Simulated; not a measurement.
# The vacancy V_O (site 2) in ZrO2 (Pca2_1) at charge −1

Aim: the structure, spin and electronic states of V_O (site 2) in ZrO2 (Pca2_1) with charge −1. The model is a cell of 96 host atoms with 1 O taken out.

Main program and level: unnamed code; plane-wave PAW DFT, PBEsol; relaxation and single points of a defect supercell at fixed charge in a uniform background.

**1. Set-up**

The cell holds 95 atoms: 32 Zr and 63 O. Cell: a = 10.514 Å, b = 11.386 Å, c = 10.141 Å, α = 90.0°, β = 90.0°, γ = 62.5°. It derives from ZrO2 (space group Pca2_1). Nearest the centre at fractional (0.269, 0.731, 0.500): Zr4 at 2.13 Å, Zr32 at 2.13 Å, Zr29 at 2.24 Å, Zr1 at 2.25 Å, O41 at 2.53 Å, O33 at 2.54 Å, O9 at 2.54 Å, O90 at 2.66 Å. The cell carries charge −1.

Known beforehand: the electronic dielectric constant, (5.41, 5.73, 5.43), and the static one, (22.67, 29.02, 27.41), from a response run on this crystal (DFPT, PBEsol) at that run's own cell.

The cell's shortest repeat is 10.1 Å.

The total moment is held at 1 μB.

**2. Geometry, PBEsol**

Each atom starts 0.05 Å or so off its site in a random direction. Forces are taken at one point at (¼, ¼, ¼). The cell holds 1 electron more than the neutral one, with a uniform background that keeps it neutral on the whole. The electron count is odd, so at least one spin is unpaired; this run locks the moment at 1 μB.

The input, qm1_M1.relax/input.yaml:

```yaml
crystal:
  lattice:
    - [5.25687232, 0.0, 0.0]
    - [5.25687232, 10.1001496, 0.0]
    - [0.0, 0.0, 5.07055471]
  atoms:
    - { symbol: Zr, position: [0.16486166, 0.86641349, 0.74732522] }
    - { symbol: Zr, position: [0.66486166, 0.36641349, 0.74732522] }
    - { symbol: Zr, position: [0.39768863, 0.13358651, 0.74732522] }
    - { symbol: Zr, position: [0.89768863, 0.63358651, 0.74732522] }
    - { symbol: Zr, position: [0.33513834, 0.63358651, 0.24732522] }
    - { symbol: Zr, position: [0.83513834, 0.13358651, 0.24732522] }
    - { symbol: Zr, position: [0.10231137, 0.36641349, 0.24732522] }
    - { symbol: Zr, position: [0.60231137, 0.86641349, 0.24732522] }
    - { symbol: O, position: [0.500915, 0.73094175, 0.50007719] }
    - { symbol: O, position: [1.000915, 0.23094175, 0.50007719] }
    - { symbol: O, position: [0.40211746, 0.96502243, 0.60859858] }
    - { symbol: O, position: [0.90211746, 0.46502243, 0.60859858] }
    - { symbol: O, position: [0.33216231, 0.53497757, 0.60859858] }
    - { symbol: O, position: [0.83216231, 0.03497757, 0.60859858] }
    - { symbol: O, position: [0.4627985, 0.26905825, 0.50007719] }
    - { symbol: O, position: [0.9627985, 0.76905825, 0.50007719] }
    - { symbol: O, position: [0.16783769, 0.96502243, 0.10859858] }
    - { symbol: O, position: [0.66783769, 0.46502243, 0.10859858] }
    - { symbol: O, position: [-0.000915, 0.76905825, 7.719e-05] }
    - { symbol: O, position: [0.499085, 0.26905825, 7.719e-05] }
    - { symbol: O, position: [0.09788254, 0.53497757, 0.10859858] }
    - { symbol: O, position: [0.59788254, 0.03497757, 0.10859858] }
    - { symbol: O, position: [0.0372015, 0.23094175, 7.719e-05] }
    - { symbol: O, position: [0.5372015, 0.73094175, 7.719e-05] }
  supercell: [2, 1, 2]
  defects: [{ vacancy: 47 }]
total_charge: -1
basis:
  ecutwfc: 420
  xc_grid: 2
hamiltonian:
  xc: pbesol
  pseudopotentials: { kind: paw, paw: { folder: soft_1 }, xc_functional: pbe }
kpoints:
  mp_grid: { grid: [1, 1, 1], shift: [0.25, 0.25, 0.25] }
magnetization:
  spin_polarized: true
  initial_magnetization: 1
  spin_locking: { lock_magnetization: hard }
scf:
  occupations: { method: fixed }
  max_iter: 60
output:
  forces: true
  charged_corrections:
    epsilon: [5.41, 5.73, 5.43]
    static_epsilon: [22.67, 29.02, 27.41]
relax:
  f_tol: 0.02
  max_steps: 80
  random_displacement: { amplitude: 0.05, seed: 4616 }
checkpoint:
  write: "../qm1_M1.relax.run"
  compress: false
  write_wavefunctions: true
  write_every: 100000
```

Started as:

```console
> dft run input.yaml --threads 8 --pin off --max-ram 15073MiB --backend cpu --events-out ev --progress --plain --runs-dir out
```

Numbers of over 12 decimals in the logs are rounded to 6 here.

Output:

```text
[... repeated set-up lines and file paths are left out, and long positions are rounded to six places ...]
Engine: dft, aarch64-unknown-linux-gnu
Pseudopotentials: kind: paw
Pseudopotential: Zr, paw, valence charge 12, recommended cutoff 420 eV (normal), soft_1/Zr.paw
Pseudopotential: O, paw, valence charge 6, recommended cutoff 420 eV (normal), soft_1/O.paw
Functional definition: PBEsol
  exchange = pbesol_x
  correlation = pbesol_c
Crystal: 95 atoms, lattice volume = 1076.888 Å³
Basis set: ecut = 420 eV, 21045 PW (Γ), exchange–correlation on 144×160×144 points (8 copies of the dense FFT grid, shifted against one another)
Bands: 477, of which v1, the nominal top of the filled ones, is band 382 counted from 1 (381 counted from 0)
Symmetry: 1 space group operations
k-points: 1
Non-local potential: Zr, projectors of the file, l = 0: 3, l = 1: 2, l = 2: 2, l = 3: 1
Non-local potential: O, projectors of the file, l = 0: 2, l = 1: 2, l = 2: 1
PAW form: soft (Blöchl's): semilocal exchange-correlation on the pseudo side does not see the compensation charge
PAW frozen core: Zr, regenerated for the run's functional, and the local potential with it (the file was generated under x = pbe(κ = 0.804, μ = 0.219515), c = pbe(β = 0.066725))
PAW frozen core: O, regenerated for the run's functional, and the local potential with it (the file was generated under x = pbe(κ = 0.804, μ = 0.219515), c = pbe(β = 0.066725))
PAW one-centre angular grid: Zr, 590 points (default); XC on 64 Gauss nodes
PAW one-centre angular grid: O, 110 points (default); XC on 64 Gauss nodes
Initial density: superposition of atomic densities (chi_scale 0.1, normalization cell, long waves kept (reshape's long-wave potential 0.28 eV rms))
Starting moments: Σ|m| = 1 μB on 95 of 95 sites
Initial wavefunctions: pseudopotential atomic-orbital guess
Functional: x = pbesol(κ = 0.804, μ = 0.123457), c = pbesol(β = 0.046)
SCF iter   1: F=—  HF=-167606.326475 eV  |F-HF|=—  |Δ(HF+E_count)|=         —  Δρ=2.64e-2 (↑2.64e-2 ↓2.62e-2)  dr2=3.18e1  dr2_m=5.45e-2  M=1.000 μB ∫|m|=1.041 μB  β_m=0.30  ethr=3.10e-3  ⟨swp⟩=4.0  Hψ=2914  notcnv=0  defer=186
preconditioner: auto → Resta (q_TF=auto, 2.576 Å⁻¹)  ε∞=4.3  [insulator: Δε(μ)=0.332 eV  Ē_g=16.167 eV  n_scr=328 (ndim 8)  ℏωp=29.4 eV  f_vac=0.000  ε∞_Penn≈4.3]
spin=Collinear: Resta preconditioning applied to the charge; magnetization (m = ρ↑ − ρ↓) channel mixes plain (no charge-response kernel on spin).
SCF iter   2: F=—  HF=-167604.458652 eV  |F-HF|=—  |Δ(HF+E_count)|=    1.87e0  Δρ=1.94e-2 (↑1.94e-2 ↓1.94e-2)  dr2=1.55e1  dr2_m=2.36e-2  M=1.000 μB ∫|m|=1.030 μB  β_m=0.65  ethr=3.10e-3  ⟨swp⟩=2.0  Hψ=1031  notcnv=0  defer=180
SCF iter   3: F=—  HF=-167603.243676 eV  |F-HF|=—  |Δ(HF+E_count)|=    1.21e0  Δρ=5.03e-3 (↑5.03e-3 ↓4.67e-3)  dr2=1.24e0  dr2_m=1.16e-2  M=1.000 μB ∫|m|=1.063 μB  β_m=0.68  ethr=2.04e-3  ⟨swp⟩=3.0  Hψ=1802  notcnv=0  defer=185
SCF iter   4: F=—  HF=-167603.150759 eV  |F-HF|=—  |Δ(HF+E_count)|=   9.29e-2  Δρ=2.32e-3 (↑2.32e-3 ↓2.17e-3)  dr2=2.18e-1  dr2_m=7.53e-4  M=1.000 μB ∫|m|=1.078 μB  β_m=0.66  ethr=1.62e-4  ⟨swp⟩=2.5  Hψ=1416  notcnv=0  defer=186
SCF iter   5: F=—  HF=-167603.151734 eV  |F-HF|=—  |Δ(HF+E_count)|=   9.75e-4  Δρ=7.80e-4 (↑7.80e-4 ↓6.93e-4)  dr2=2.30e-2  dr2_m=4.02e-4  M=1.000 μB ∫|m|=1.093 μB  β_m=0.77  ethr=2.85e-5  ⟨swp⟩=3.0  Hψ=1177  notcnv=0  defer=187
SCF iter   6: F=—  HF=-167603.162018 eV  |F-HF|=—  |Δ(HF+E_count)|=   1.03e-2  Δρ=3.95e-4 (↑3.95e-4 ↓3.08e-4)  dr2=7.83e-3  dr2_m=1.23e-4  M=1.000 μB ∫|m|=1.098 μB  β_m=0.72  ethr=3.02e-6  ⟨swp⟩=3.0  Hψ=1500  notcnv=0  defer=187
SCF iter   7: F=—  HF=-167603.164169 eV  |F-HF|=—  |Δ(HF+E_count)|=   2.15e-3  Δρ=9.86e-5 (↑9.86e-5 ↓9.54e-5)  dr2=3.88e-4  dr2_m=1.60e-6  M=1.000 μB ∫|m|=1.100 μB  β_m=0.79  ethr=1.03e-6  ⟨swp⟩=2.0  Hψ=1339  notcnv=0  defer=186
SCF iter   8: F=—  HF=-167603.164370 eV  |F-HF|=—  |Δ(HF+E_count)|=   2.01e-4  Δρ=6.32e-5 (↑6.32e-5 ↓5.91e-5)  dr2=1.62e-4  dr2_m=1.39e-6  M=1.000 μB ∫|m|=1.100 μB  β_m=0.71  ethr=5.09e-8  ⟨swp⟩=2.5  Hψ=1294  notcnv=0  defer=187
SCF iter   9: F=—  HF=-167603.164365 eV  |F-HF|=—  |Δ(HF+E_count)|=   4.53e-6  Δρ=1.39e-5 (↑1.39e-5 ↓1.28e-5)  dr2=6.78e-6  dr2_m=1.07e-7  M=1.000 μB ∫|m|=1.100 μB  β_m=0.76  ethr=1.31e-9  ⟨swp⟩=3.0  Hψ=3002  notcnv=0
SCF iter  10: F=-167603.164368 eV  HF=-167603.164369 eV  |F-HF|=1.04e-6  |Δ(HF+E_count)|=   3.38e-6  Δρ=6.61e-6 (↑6.61e-6 ↓5.69e-6)  dr2=1.98e-6  dr2_m=2.82e-8  M=1.000 μB ∫|m|=1.100 μB  ethr=8.89e-10  ⟨swp⟩=3.0  Hψ=2458  notcnv=0
SCF 1 converged in 10 iterations: F = -167603.164368 eV  dr2 = 1.98e-6
  greatest PAW one-centre occupation: 0.996 electrons in one spin orbital (limit 2), on the Zr atom at site 2 (counted from 0), in its partial waves of l = 0
relax step   1: F+E_penalty+E_count = -167603.16436782 eV  Δ(F+E_penalty+E_count) = +0.000e0 eV  max|allowed force component| = 1.793e0 eV/Å  Δτ_max = 0.0000 Å  (10 SCF iters, dr2 threshold 1.00e-5 eV, accepted)
[... the SCF cycles and remarks between the steps are left out from here to the last step ...]
relax step   2: F+E_penalty+E_count = -167604.48651172 eV  Δ(F+E_penalty+E_count) = -1.322e0 eV  max|allowed force component| = 7.375e-1 eV/Å  Δτ_max = 0.1089 Å  (6 SCF iters, dr2 threshold 1.00e-4 eV, accepted)
relax step   3: F+E_penalty+E_count = -167604.73802257 eV  Δ(F+E_penalty+E_count) = -2.515e-1 eV  max|allowed force component| = 1.578e0 eV/Å  Δτ_max = 0.2000 Å  (7 SCF iters, dr2 threshold 3.40e-5 eV, accepted)
relax step   4: F+E_penalty+E_count = -167604.84053401 eV  Δ(F+E_penalty+E_count) = -1.025e-1 eV  max|allowed force component| = 8.569e-1 eV/Å  Δτ_max = 0.2000 Å  (8 SCF iters, dr2 threshold 1.00e-4 eV, accepted)
relax step   5: F+E_penalty+E_count = -167604.87361369 eV  Δ(F+E_penalty+E_count) = -3.308e-2 eV  max|allowed force component| = 1.207e0 eV/Å  Δτ_max = 0.1863 Å  (7 SCF iters, dr2 threshold 1.00e-4 eV, accepted)
relax step   6: F+E_penalty+E_count = -167605.05830542 eV  Δ(F+E_penalty+E_count) = -1.847e-1 eV  max|allowed force component| = 1.624e-1 eV/Å  Δτ_max = 0.1231 Å  (6 SCF iters, dr2 threshold 1.00e-4 eV, accepted)
relax step   7: F+E_penalty+E_count = -167605.06781241 eV  Δ(F+E_penalty+E_count) = -9.507e-3 eV  max|allowed force component| = 4.971e-2 eV/Å  Δτ_max = 0.0160 Å  (6 SCF iters, dr2 threshold 1.65e-6 eV, accepted)
relax step   8: F+E_penalty+E_count = -167605.06854177 eV  Δ(F+E_penalty+E_count) = -7.294e-4 eV  max|allowed force component| = 2.822e-2 eV/Å  Δτ_max = 0.0102 Å  (6 SCF iters, accepted)
SCF iter   1: F=—  HF=-167605.066909 eV  |F-HF|=—  |Δ(HF+E_count)|=         —  Δρ=1.88e-4 (↑1.88e-4 ↓1.86e-4)  dr2=1.08e-3  dr2_m=5.00e-6  M=1.000 μB ∫|m|=1.078 μB  β_m=0.30  ethr=1.47e-6  ⟨swp⟩=4.5  Hψ=1818  notcnv=0  defer=187
SCF iter   2: F=—  HF=-167605.066792 eV  |F-HF|=—  |Δ(HF+E_count)|=   1.18e-4  Δρ=1.29e-4 (↑1.29e-4 ↓1.28e-4)  dr2=4.61e-4  dr2_m=2.27e-6  M=1.000 μB ∫|m|=1.078 μB  β_m=0.58  ethr=1.41e-7  ⟨swp⟩=2.0  Hψ=1023  notcnv=0  defer=176
SCF iter   3: F=—  HF=-167605.066713 eV  |F-HF|=—  |Δ(HF+E_count)|=   7.88e-5  Δρ=3.59e-5 (↑3.59e-5 ↓3.54e-5)  dr2=3.87e-5  dr2_m=1.26e-7  M=1.000 μB ∫|m|=1.078 μB  β_m=0.58  ethr=6.04e-8  ⟨swp⟩=2.0  Hψ=1305  notcnv=0  defer=176
SCF iter   4: F=—  HF=-167605.068736 eV  |F-HF|=—  |Δ(HF+E_count)|=   2.02e-3  Δρ=1.01e-5 (↑1.01e-5 ↓9.88e-6)  dr2=3.26e-6  dr2_m=8.59e-9  M=1.000 μB ∫|m|=1.078 μB  β_m=0.65  ethr=5.07e-9  ⟨swp⟩=2.0  Hψ=1250  notcnv=0  defer=176
SCF iter   5: F=—  HF=-167605.068736 eV  |F-HF|=—  |Δ(HF+E_count)|=   1.16e-7  Δρ=3.05e-6 (↑3.05e-6 ↓3.04e-6)  dr2=3.38e-7  dr2_m=1.47e-9  M=1.000 μB ∫|m|=1.078 μB  β_m=0.71  ethr=4.27e-10  ⟨swp⟩=2.0  Hψ=1291  notcnv=0  defer=176
SCF iter   6: F=-167605.068736 eV  HF=-167605.068736 eV  |F-HF|=1.30e-8  |Δ(HF+E_count)|=   4.36e-8  Δρ=1.16e-6 (↑1.16e-6 ↓1.11e-6)  dr2=4.81e-8  dr2_m=3.18e-10  M=1.000 μB ∫|m|=1.078 μB  ethr=1.31e-11  ⟨swp⟩=4.0  Hψ=2491  notcnv=0
SCF 9 converged in 6 iterations: F = -167605.068736 eV  dr2 = 4.81e-8
relax step   9: F+E_penalty+E_count = -167605.06873573 eV  Δ(F+E_penalty+E_count) = -1.940e-4 eV  max|allowed force component| = 1.839e-2 eV/Å  Δτ_max = 0.0082 Å  (6 SCF iters, accepted)
NSCF: frozen V_eff on 1 k-points
the band table was solved once a step of the walk had ended and its energy, with any forces and stress, was formed, with the checks that follow a solve (3787 applications of the Hamiltonian). They found nothing against the state; [...]
SCF converged after 6 iterations
Stability checked in part: among states of this total moment the steps that led to this state did not find it unstable. No probe was made; neither looks for a lower state of another moment (fixed_total_moment; see scf.lower_state_search)
Magnetization: 1.0000 μB (382.0000 up, 381.0000 down)
Absolute magnetization: 1.0857 μB (∫|ρ↑−ρ↓|, with the PAW one-centre terms)
Spin contamination: 0.0030 ħ² per cell (⟨S²⟩ above its minimum at these occupations)
Per-site moments (μB) at R_I (Å): [(0.084835, 0.866712), (0.00119073, 0.838195), (0.00285635, 0.833819), [... 92 left out ...]
Free energy (F): -167605.068736 eV
Harris-Foulkes:  -167605.068736 eV  (|F-HF|=1.30e-8)
Internal energy: -167605.068736 eV  (E = F + TS)
E sigma→0 (E₀):  -167605.068736 eV
Fermi energy:    14.576583 (↑ 14.576583, ↓ 13.479441) eV
--- Per-component energies (eV) ---
  E_band       = -2472.644920
  E_kinetic    = 20802.852591
  E_local      = -36821.694281  (includes V_loc(G=0)·N_el)
  E_nonlocal   = 5674.093832
  E_hartree    = 12635.884982
  E_xc         = -9439.553549
  E_vxc        = -11641.927034  (∫ρ·V_xc dr)
  E_paw        = -102984.665662  (= ΣΔE_a)
  E_vpaw       = -5757.788678  (= ΣTr[D̂ρ^β])
  E_aug_tail   = 0.048159  (compensation charges beyond the density's cutoff)
  E_ewald      = -57479.561019
  E_core_change = 7.526210  (= ΣΔE_core)
  E_smearing   = -0.000000  (= −TS)
  E_closure    = 0.000000  (closes the sum)
  E_deformation_potential = -21.083175  (in the stress; not in F)
  Σ components = -167605.068736   (vs F -167605.068736, Δ=0.00e0)
--- Forces (eV/Å), atoms counted from 1 ---
  atom   1  Zr    -0.00230021    -0.00039949     0.00590284
  atom   2  Zr    -0.00177694    -0.00892728     0.00198528
  [... 1 atom left out ...]
  atom   4  Zr    -0.00461687    -0.00043978    -0.00561526
  [... 4 atoms left out ...]
  atom   9  O      0.00306619    -0.00889343    -0.00219441
  [... 19 atoms left out ...]
  atom  29  Zr    -0.00694456     0.00265993    -0.01015969
  [... 2 atoms left out ...]
  atom  32  Zr    -0.01233423     0.01034181     0.01374432
  atom  33  O      0.00942836    -0.01229652     0.01804313
  [... 7 atoms left out ...]
  atom  41  O     -0.00273117     0.01839070    -0.00779235
  [... 1 atom left out ...]
  atom  43  O      0.00006897    -0.00043004    -0.00070960
  [... 46 atoms left out ...]
  atom  90  O      0.00423846     0.00158548    -0.00214556
  [... 1 atom left out ...]
  atom  92  O     -0.00204559    -0.00475600    -0.00206832
  [... 3 atoms left out ...]
  max |Σ_I F_I| component: 5.26e-5 eV/Å
--- Charged-cell corrections in eV (Makov–Payne, q = -1.000 e, ε = [22.670, 29.020, 27.410]) ---
  F (periodic)     = -167605.068736  (uncorrected; the corrections below are reported, never added to it)
  E_corr1          = +0.076570  (monopole, q²α_M/2ε̄L, of the cell on which ε is isotropic)
  F Makov-Payne    = -167604.992166  (F + E_corr1; no measured alignment; for a localised charge, not one spread in a band: unchecked)
  no potential alignment in this run, which stands beside a crystal: run the host's input off dft write-host-input, and read the two finished runs by dft place-levels (neither reads a slab, a wire or a sheet, whose cell leaves a vacuum)
--- Band table (eV) ---
  k-point 0 ↑: bands = ["-36.3643", "-36.3568", "-36.3472", "-36.3409", [... 469 left out ...] "17.8728", "17.9194", "17.9661", "18.0012"]
  k-point 0 ↓: bands = ["-36.3592", "-36.3521", "-36.3434", "-36.3372", [... 469 left out ...] "17.8947", "17.9501", "17.9835", "18.0359"]
--- Relaxed structure (9 steps of the walk, 9 accepted, 0 SCFs on fresh bases) ---
  F+E_penalty+E_count = -167605.06873573 eV   max|allowed force component| = 1.839e-2 eV/Å
  atoms:
    - { symbol: Zr, position: [0.088858, 0.865414, 0.378750] }
    - { symbol: Zr, position: [0.332981, 0.367833, 0.372505] }
    [... 1 atom left out ...]
    - { symbol: Zr, position: [0.441450, 0.640108, 0.377735] }
    [... 4 atoms left out ...]
    - { symbol: O, position: [0.251795, 0.728212, 0.255359] }
    [... 19 atoms left out ...]
    - { symbol: Zr, position: [0.164896, 0.632378, 0.622703] }
    [... 2 atoms left out ...]
    - { symbol: Zr, position: [0.302832, 0.863778, 0.617287] }
    - { symbol: O, position: [0.252673, 0.730435, 0.742110] }
    [... 7 atoms left out ...]
    - { symbol: O, position: [0.085611, 0.961537, 0.556686] }
    [... 1 atom left out ...]
    - { symbol: O, position: [0.000774, 0.768085, 0.499854] }
    [... 46 atoms left out ...]
    - { symbol: O, position: [0.501061, 0.767062, 0.500955] }
    [... 1 atom left out ...]
    - { symbol: O, position: [0.542133, 0.539283, 0.560286] }
    [... 3 atoms left out ...]
```

Elapsed: 4.4 min, on 8 threads of Arm Neoverse V2, shared host; peak memory 5.5 GiB; 34 min of CPU time.

Step by step:

| step | energy less that of the first step (eV) | largest force component (eV/Å) |
| --- | --- | --- |
| 1 | 0.0000 | 1.7935 |
| 2 | -1.3221 | 0.7375 |
| 3 | -1.5737 | 1.5776 |
| 4 | -1.6762 | 0.8569 |
| 5 | -1.7092 | 1.2072 |
| 6 | -1.8939 | 0.1623 |
| 7 | -1.9034 | 0.0497 |
| 8 | -1.9042 | 0.0282 |
| 9 | -1.9044 | 0.0184 |

The atoms that moved most (Å, from the sites as typed, ahead of the random displacement, the mean shift of all atoms taken out):

| atom | dx | dy | dz | length |
| --- | --- | --- | --- | --- |
| O11 | -0.024 | 0.089 | -0.120 | 0.151 |
| O92 | -0.045 | 0.039 | 0.062 | 0.086 |
| Zr1 | 0.066 | -0.014 | 0.053 | 0.086 |
| Zr4 | -0.039 | 0.062 | 0.043 | 0.085 |
| O33 | 0.025 | -0.009 | -0.079 | 0.083 |
| Zr32 | 0.008 | -0.031 | -0.063 | 0.070 |
| O9 | 0.004 | -0.032 | 0.056 | 0.064 |
| O41 | 0.004 | -0.039 | 0.026 | 0.047 |

The largest force component ends at 0.0184 eV/Å, within the tolerance of 0.02 eV/Å. The energy fell by 1.90 eV, counted from the randomly displaced start.

Neighbours of the ideal centre at the end:

| atom | distance (Å) |
| --- | --- |
| Zr4 | 2.043 |
| Zr32 | 2.082 |
| Zr1 | 2.181 |
| Zr29 | 2.264 |
| O33 | 2.461 |
| O9 | 2.489 |
| O41 | 2.502 |
| O43 | 2.647 |
| O90 | 2.659 |

(Continued in part 2 of 2.)

[Logs are printed without paths, hosts, clocks, repeated set-up lines and the standing remarks that a program may print on its own settings, such as how far it seeks lower states.]

[Hosts, paths, dates, database ids (printed as entryN), source tags and the programs' standing remarks are cut or masked in the printed files.]

[A defect's name tells the site on which it was built; relaxed atoms can leave that site.]

[For some hosts the program warned that the k-mesh of the response run may be too coarse for force constants and the static dielectric constant; such warnings are not shown here.]
